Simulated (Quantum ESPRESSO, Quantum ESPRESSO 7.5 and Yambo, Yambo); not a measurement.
**A GW chain in Yambo: InSe (GaSe-type monolayer)**

Aim: the G0W0 gap of InSe (GaSe-type monolayer) on PBE, step by step.

Method: PBE and many-body steps on it, plane waves, in Quantum ESPRESSO 7.5 and Yambo 5.3.0.

**Experimental background.**

- Gap 2.84 ± 0.05 eV: optical, A exciton (c-v at Gamma) from PL; photoluminescence; 300 K; monolayer (exfoliated monolayer) (“Indirect to direct gap crossover in two-dimensional InSe revealed by ARPES”, 2019, arxiv:1901.06943).

## (1) Starting point

The cell holds 4 atoms: 2 In and 2 Se. Cell: a = 4.088 Å, b = 4.088 Å, c = 19.000 Å, α = 90.0°, β = 90.0°, γ = 120.0°. Vacuum lies along c.

The structure was relaxed with PBE. The runs that relaxed it are not among those shown.

## (2) Ground state

This step: Quantum ESPRESSO 7.5; DFT, PBE, plane waves, norm-conserving pseudopotentials.

The ground-state density comes first.

pw.in

```
&control
  calculation = 'scf'
  prefix = 'x'
  outdir = 'o'
  pseudo_dir = 'pseudo'
/
&system
  ibrav = 0
  nat = 4
  ntyp = 2
  ecutwfc = 104.0
  nbnd = 51
  force_symmorphic = .true.
/
&electrons
  conv_thr = 1e-10
  electron_maxstep = 80
  mixing_beta = 0.5
/
ATOMIC_SPECIES
  In 114.82 In.upf
  Se 78.971 Se.upf
CELL_PARAMETERS angstrom
  4.0881429061 -0.0000000000 0.0000000000
  -2.0440714530 3.5404356110 0.0000000000
  0.0000000000 0.0000000000 19.0000000000
ATOMIC_POSITIONS crystal
  In 0.3333333333 0.6666666667 0.5743530560
  In 0.3333333333 0.6666666667 0.4256469440
  Se 0.6666666667 0.3333333333 0.6413632607
  Se 0.6666666667 0.3333333333 0.3586367393
K_POINTS automatic
  9 9 1 0 0 0
```

On the command line:

```sh
$ OMP_NUM_THREADS=1 mpirun -n 4 pw.x -nk 4 -in pw.in > pw.out
```

The program printed:

```text
Program PWSCF v.7.5 starts

     This program is part of the open-source Quantum ESPRESSO suite
     for quantum simulation of materials; please cite
         "P. Giannozzi et al., J. Phys.:Condens. Matter 21 395502 (2009);
         "P. Giannozzi et al., J. Phys.:Condens. Matter 29 465901 (2017);
         "P. Giannozzi et al., J. Chem. Phys. 152 154105 (2020);
     in publications or presentations arising from this work. More details at
     Message from routine setup:
     using ibrav=0 with symmetry is DISCOURAGED, use correct ibrav instead

     G-vector sticks info

     bravais-lattice index     =            0
     lattice parameter (alat)  =       7.7255  a.u.
     unit-cell volume          =    1855.8077 (a.u.)^3
     number of atoms/cell      =            4
     number of atomic types    =            2
     number of electrons       =        90.00
     number of Kohn-Sham states=           51
     kinetic-energy cutoff     =     104.0000  Ry
     charge density cutoff     =     416.0000  Ry
     scf convergence threshold =      1.0E-10
     mixing beta               =       0.5000
     number of iterations used =            8  plain     mixing
     Exchange-correlation= PBE
                           (   1   4   3   4   0   0   0)

     celldm(1)=   7.725470  celldm(2)=   0.000000  celldm(3)=   0.000000
     celldm(4)=   0.000000  celldm(5)=   0.000000  celldm(6)=   0.000000

     crystal axes: (cart. coord. in units of alat)
               a(1) = (   1.000000  -0.000000   0.000000 )
               a(2) = (  -0.500000   0.866025   0.000000 )
               a(3) = (   0.000000   0.000000   4.647587 )

     reciprocal axes: (cart. coord. in units 2 pi/alat)
               b(1) = (  1.000000  0.577350 -0.000000 )
               b(2) = (  0.000000  1.154701 -0.000000 )
               b(3) = ( -0.000000 -0.000000  0.215165 )
     Pseudo is Norm-conserving + core correction, Zval = 21.0
     Generated using ONCVPSP code by D. R. Hamann
     Using radial grid of 1964 points,  6 beta functions with:
     Pseudo is Norm-conserving + core correction, Zval = 24.0
     Generated using ONCVPSP code by D. R. Hamann
     Using radial grid of 1214 points,  6 beta functions with:
     In               21.00   114.82000     In( 1.00)
     Se               24.00    78.97100     Se( 1.00)

     12 Sym. Ops. (no inversion) found

   Cartesian axes

     site n.     atom                  positions (alat units)
         1        In     tau(   1) = (  -0.0000000   0.5773503   2.6693558  )
         2        In     tau(   2) = (  -0.0000000   0.5773503   1.9782312  )
         3        Se     tau(   3) = (   0.5000000   0.2886751   2.9807916  )
         4        Se     tau(   4) = (   0.5000000   0.2886751   1.6667955  )

     number of k points=    12
                       cart. coord. in units 2pi/alat
        k(    1) = (   0.0000000   0.0000000   0.0000000), wk =   0.0246914
        k(    2) = (   0.0000000   0.1283001   0.0000000), wk =   0.1481481
        k(    3) = (   0.0000000   0.2566001   0.0000000), wk =   0.1481481
        k(    4) = (   0.0000000   0.3849002   0.0000000), wk =   0.1481481
        k(    5) = (   0.0000000   0.5132002   0.0000000), wk =   0.1481481
        k(    6) = (   0.1111111   0.1924501   0.0000000), wk =   0.1481481
        k(    7) = (   0.1111111   0.3207501   0.0000000), wk =   0.2962963
        k(    8) = (   0.1111111   0.4490502   0.0000000), wk =   0.2962963
        k(    9) = (   0.1111111   0.5773503   0.0000000), wk =   0.1481481
        k(   10) = (   0.2222222   0.3849002   0.0000000), wk =   0.1481481
        k(   11) = (   0.2222222   0.5132002   0.0000000), wk =   0.2962963
        k(   12) = (   0.3333333   0.5773503   0.0000000), wk =   0.0493827

     Dense  grid:   265847 G-vectors     FFT dimensions: (  54,  54, 240)

     Initial potential from superposition of free atoms

     starting charge      89.9921, renormalised to      90.0000
     Starting wfcs are   52 randomized atomic wfcs

     per-process dynamical memory:   255.4 Mb

     Self-consistent Calculation

     iteration #  1     ecut=   104.00 Ry     beta= 0.50

     Threshold (ethr) on eigenvalues was too large:
     Diagonalizing with lowered threshold

     total energy              =   -2150.93650023 Ry
     estimated scf accuracy    <       0.14788472 Ry

     iteration #  2     ecut=   104.00 Ry     beta= 0.50

     total energy              =   -2150.94909421 Ry
     estimated scf accuracy    <       0.15465326 Ry

     iteration #  3     ecut=   104.00 Ry     beta= 0.50

     total energy              =   -2150.98030364 Ry
     estimated scf accuracy    <       0.01344381 Ry

     iteration #  4     ecut=   104.00 Ry     beta= 0.50

     total energy              =   -2150.98188411 Ry
     estimated scf accuracy    <       0.00077521 Ry

     iteration #  5     ecut=   104.00 Ry     beta= 0.50

     total energy              =   -2150.98194050 Ry
     estimated scf accuracy    <       0.00005484 Ry

     iteration #  6     ecut=   104.00 Ry     beta= 0.50

     total energy              =   -2150.98194998 Ry
     estimated scf accuracy    <       0.00000209 Ry

     iteration #  7     ecut=   104.00 Ry     beta= 0.50

     total energy              =   -2150.98195033 Ry
     estimated scf accuracy    <       0.00000022 Ry

     iteration #  8     ecut=   104.00 Ry     beta= 0.50

     total energy              =   -2150.98195040 Ry
     estimated scf accuracy    <       0.00000003 Ry

     iteration #  9     ecut=   104.00 Ry     beta= 0.50

     total energy              =   -2150.98195040 Ry
     estimated scf accuracy    <          6.0E-10 Ry

     iteration # 10     ecut=   104.00 Ry     beta= 0.50

     total energy              =   -2150.98195040 Ry
     estimated scf accuracy    <          1.6E-10 Ry

     iteration # 11     ecut=   104.00 Ry     beta= 0.50

     End of self-consistent calculation

          k = 0.0000 0.0000 0.0000 ( 33321 PWs)   bands (ev):

  -206.9682-206.9682-146.4599-146.4599-146.4599-146.4599-146.4154-146.4154
  -114.6454-114.6441 -73.1301 -73.1301 -73.1285 -73.1285 -73.1046 -73.0846
   -46.6416 -46.6416 -46.6416 -46.6416 -46.5982 -46.5982 -46.5982 -46.5982
   -46.5832 -46.5832 -13.9581 -13.7851 -13.7851 -13.7085 -13.7085 -13.7018
   -13.7018 -13.5410 -13.5410 -13.5069 -12.3680 -12.2495  -5.1580  -2.9112
    -0.4973  -0.4973  -0.4250  -0.4250   0.0337   1.4910   2.7064   4.9689
     4.9689   5.1706   5.5592

          k = 0.0000 0.1283 0.0000 ( 33301 PWs)   bands (ev):

  -206.9682-206.9682-146.4599-146.4599-146.4599-146.4599-146.4154-146.4154
  -114.6454-114.6441 -73.1301 -73.1301 -73.1286 -73.1285 -73.1046 -73.0846
   -46.6416 -46.6416 -46.6416 -46.6416 -46.5983 -46.5983 -46.5982 -46.5982
   -46.5832 -46.5832 -13.9574 -13.8186 -13.7837 -13.7472 -13.7046 -13.7011
   -13.6964 -13.5634 -13.5419 -13.4744 -12.2579 -12.1451  -5.1076  -2.9722
    -1.1195  -0.9972  -0.6378  -0.5494   0.0975   2.0506   3.2708   4.3874
     5.0875   5.3350   5.5108

          k = 0.0000 0.2566 0.0000 ( 33270 PWs)   bands (ev):

  -206.9682-206.9682-146.4599-146.4599-146.4599-146.4599-146.4154-146.4154
  -114.6454-114.6441 -73.1301 -73.1301 -73.1286 -73.1286 -73.1046 -73.0846
   -46.6416 -46.6416 -46.6415 -46.6415 -46.5983 -46.5983 -46.5982 -46.5982
   -46.5831 -46.5831 -13.9665 -13.8797 -13.8295 -13.7818 -13.7115 -13.6823
   -13.6807 -13.5807 -13.5441 -13.4364 -11.9767 -11.8775  -5.0329  -3.3576
    -2.0365  -1.5669  -0.9571  -0.8354   0.0525   2.6078   3.0993   4.6212
     4.9706   5.2614   5.7235

          k = 0.0000 0.3849 0.0000 ( 33214 PWs)   bands (ev):

     [... further k-points ...]

     highest occupied, lowest unoccupied level (ev):     0.0975    1.4910

!    total energy              =   -2150.98195040 Ry
     estimated scf accuracy    <          4.6E-11 Ry

     The total energy is the sum of the following terms:
     one-electron contribution =   -6037.24122280 Ry
     hartree contribution      =    2941.32539929 Ry
     xc contribution           =    -227.59279026 Ry
     ewald contribution        =    1172.52666337 Ry

     convergence has been achieved in  11 iterations

     XML data file, charge density, pseudopotentials, collected wavefunctions

=------------------------------------------------------------------------------=
   JOB DONE.
=------------------------------------------------------------------------------=
```

It took 2.3 min on 4 MPI ranks of Arm Neoverse V1, shared host; peak memory 1.7 GiB.

Numbers from this step:

| Property | Result |
| --- | --- |
| total energy | -29265.6003 eV |
| gap | 1.393 eV |
| k of the valence top | 0, 0.1111, 0 |
| k of the conduction bottom | 0, 0, 0 |
| least direct gap | 1.457 eV |

The gap is indirect, with the least direct gap 0.06 eV higher.

## (3) Empty states on the mesh, 6×6×1 mesh, 123 bands

The sums over transitions need many empty states on a uniform mesh; this step solves for them.

pw.in, as its differences from that of step 2:

```diff
@@ -1,3 +1,3 @@
 &control
-  calculation = 'scf'
+  calculation = 'nscf'
   prefix = 'x'
@@ -11,3 +11,3 @@
   ecutwfc = 104.0
-  nbnd = 51
+  nbnd = 123
   force_symmorphic = .true.
@@ -15,5 +15,6 @@
 &electrons
-  conv_thr = 1e-10
+  conv_thr = 1e-9
   electron_maxstep = 80
-  mixing_beta = 0.5
+  diago_full_acc = .true.
+  diago_thr_init = 5e-6
 /
@@ -32,2 +33,2 @@
 K_POINTS automatic
-  9 9 1 0 0 0
+  6 6 1 0 0 0
```

The program printed:

```text
[banner, memory and clock lines left out]
Program PWSCF v.7.5 starts

     Atomic positions and unit cell read from directory:
     o/x.save/

     Message from routine setup:
     using ibrav=0 with symmetry is DISCOURAGED, use correct ibrav instead

     G-vector sticks info

     bravais-lattice index     =            0
     lattice parameter (alat)  =       7.7255  a.u.
     unit-cell volume          =    1855.8077 (a.u.)^3
     number of atoms/cell      =            4
     number of atomic types    =            2
     number of electrons       =        90.00
     number of Kohn-Sham states=          123
     kinetic-energy cutoff     =     104.0000  Ry
     charge density cutoff     =     416.0000  Ry
     Exchange-correlation= PBE
                           (   1   4   3   4   0   0   0)

     celldm(1)=   7.725470  celldm(2)=   0.000000  celldm(3)=   0.000000
     celldm(4)=   0.000000  celldm(5)=   0.000000  celldm(6)=   0.000000

     crystal axes: (cart. coord. in units of alat)
               a(1) = (   1.000000  -0.000000   0.000000 )
               a(2) = (  -0.500000   0.866025   0.000000 )
               a(3) = (   0.000000   0.000000   4.647587 )

     reciprocal axes: (cart. coord. in units 2 pi/alat)
               b(1) = (  1.000000  0.577350 -0.000000 )
               b(2) = (  0.000000  1.154701 -0.000000 )
               b(3) = ( -0.000000 -0.000000  0.215165 )
     Pseudo is Norm-conserving + core correction, Zval = 21.0
     Generated using ONCVPSP code by D. R. Hamann
     Using radial grid of 1964 points,  6 beta functions with:
     Pseudo is Norm-conserving + core correction, Zval = 24.0
     Generated using ONCVPSP code by D. R. Hamann
     Using radial grid of 1214 points,  6 beta functions with:
     In               21.00   114.82000     In( 1.00)
     Se               24.00    78.97100     Se( 1.00)

     12 Sym. Ops. (no inversion) found

   Cartesian axes

     site n.     atom                  positions (alat units)
         1        In     tau(   1) = (  -0.0000000   0.5773503   2.6693558  )
         2        In     tau(   2) = (  -0.0000000   0.5773503   1.9782312  )
         3        Se     tau(   3) = (   0.5000000   0.2886751   2.9807916  )
         4        Se     tau(   4) = (   0.5000000   0.2886751   1.6667955  )

     number of k points=     7
                       cart. coord. in units 2pi/alat
        k(    1) = (   0.0000000   0.0000000   0.0000000), wk =   0.0555556
        k(    2) = (   0.0000000   0.1924501   0.0000000), wk =   0.3333333
        k(    3) = (   0.0000000   0.3849002   0.0000000), wk =   0.3333333
        k(    4) = (   0.0000000  -0.5773503   0.0000000), wk =   0.1666667
        k(    5) = (   0.1666667   0.2886751   0.0000000), wk =   0.3333333
        k(    6) = (   0.1666667   0.4811252   0.0000000), wk =   0.6666667
        k(    7) = (   0.3333333   0.5773503   0.0000000), wk =   0.1111111

     Dense  grid:   265847 G-vectors     FFT dimensions: (  54,  54, 240)

     The potential is recalculated from file :
     o/x.save/charge-density

     Starting wfcs are   52 randomized atomic wfcs +   71 random wfcs

     Band Structure Calculation

     End of band structure calculation

          k = 0.0000 0.0000 0.0000 ( 33321 PWs)   bands (ev):

  -206.9681-206.9681-146.4599-146.4599-146.4599-146.4599-146.4154-146.4154
  -114.6453-114.6441 -73.1300 -73.1300 -73.1285 -73.1285 -73.1046 -73.0845
   -46.6416 -46.6416 -46.6416 -46.6416 -46.5982 -46.5982 -46.5982 -46.5982
   -46.5832 -46.5832 -13.9580 -13.7851 -13.7851 -13.7084 -13.7084 -13.7017
   -13.7017 -13.5410 -13.5410 -13.5068 -12.3680 -12.2495  -5.1579  -2.9112
[...]
[... 4 further rows ...]
[...]
25.9217  25.9217  26.2360

          k = 0.0000 0.1925 0.0000 ( 33308 PWs)   bands (ev):

  -206.9681-206.9681-146.4599-146.4599-146.4599-146.4599-146.4154-146.4154
  -114.6453-114.6441 -73.1300 -73.1300 -73.1285 -73.1285 -73.1046 -73.0845
[...]
[... 4 further rows ...]
[...]
25.1968  25.2276  25.7029

          k = 0.0000 0.3849 0.0000 ( 33214 PWs)   bands (ev):

  -206.9681-206.9681-146.4599-146.4599-146.4599-146.4599-146.4154-146.4154
  -114.6453-114.6441 -73.1301 -73.1300 -73.1286 -73.1285 -73.1046 -73.0845
[...]
14.5413  14.6129  14.8276  15.0727  15.1842  15.8015  15.8307  16.2763
     [... 4 further rows ...]
    24.0250  24.3545  24.7257  24.7568  24.8137  24.9434  25.2565  25.5577
    25.8579  26.0430  26.3640

          k = 0.0000-0.5774 0.0000 ( 33210 PWs)   bands (ev):

     [... further k-points ...]

     highest occupied, lowest unoccupied level (ev):     0.0990    1.4910

     XML data file, pseudopotentials, collected wavefunctions
```

Run time: 95 s. Hardware: 4 MPI ranks; peak memory 1.9 GiB.

Numbers from this step:

| Property | Result |
| --- | --- |
| gap | 1.392 eV |
| k of the valence top | 0, 0.1667, 0 |
| k of the conduction bottom | 0, 0, 0 |
| least direct gap | 1.457 eV |
| k points computed | 7 |
| lowest point of the top converged band, above the valence top | 25.54 eV |

On this mesh the gap is 1.392 eV.

[end of part 1 of 2]

[Paths, hosts, dates, memory and timing lines, banners, echoed tables and standing remarks are left out of the program output.]

[Logs are printed without paths, hosts, clocks, repeated set-up lines and the standing remarks that a program may print on its own settings, such as how far it seeks lower states.]

[Runs of the session that timed out or met a known fault of the program may be left out.]

[Hosts, paths, dates, database ids (printed as entryN), source tags and the programs' standing remarks are cut or masked in the printed files.]
